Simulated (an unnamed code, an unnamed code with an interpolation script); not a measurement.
Rows from a G0W0 calculation on P2Ru (Pnnm) (unnamed code; G0W0 on LDA, plane waves, PAW; PAW set soft_1; 4×4×6 mesh, 361 empty bands, screening to 150 eV, PAW set soft_1 files), in eV. Spin-orbit coupling is left out.

```csv
row,k,band,start,Σx,Σc at the solution,Vxc
A,Γ,v1,13.312,-27.478,3.355,-24.431
B,"(0.000, 0.000, 0.167)",v1,12.903,-25.374,3.166,-22.416
C,"(0.000, 0.000, 0.167)",c1,14.131,-15.962,-2.993,-19.328
D,Γ,c1,15.151,-11.131,-3.780,-15.090
E,Γ,c2,16.662,-10.600,-4.727,-15.566
F,"(0.000, 0.000, 0.167)",c2,15.006,-12.070,-3.934,-16.267
```

**Question.** Work out each quasiparticle level and how far it moved.

The quasiparticle equation reads E = start + Σx + Σc(E) − Vxc.

```csv
row,E (eV),shift (eV)
A,13.620,+0.308
B,13.111,+0.209
C,14.503,+0.372
D,15.330,+0.179
E,16.901,+0.239
F,15.268,+0.262
```

The gap over the computed points goes from 0.54 eV to 0.88 eV.

Limits: not at the basis limit; no spin polarisation; d states lean on the start; no spin-orbit coupling; coarse k mesh.

The run (unnamed code, G0W0, LDA, P2Ru, 6 atoms, k-mesh 4×4×6, cutoff 420 eV, 361 empty bands, screening cutoff 150 eV, contour deformation) took 16 min on 8 threads of AMD EPYC 7B13 (Zen 3), shared host.

[Paths, hosts, dates, memory and timing lines, banners, echoed tables and standing remarks are left out of the program output.]

[Logs are printed without paths, hosts, clocks, repeated set-up lines and the standing remarks that a program may print on its own settings, such as how far it seeks lower states.]

[Runs of the session that timed out or met a known fault of the program may be left out.]

[Hosts, paths, dates, database ids (printed as entryN), source tags and the programs' standing remarks are cut or masked in the printed files.]
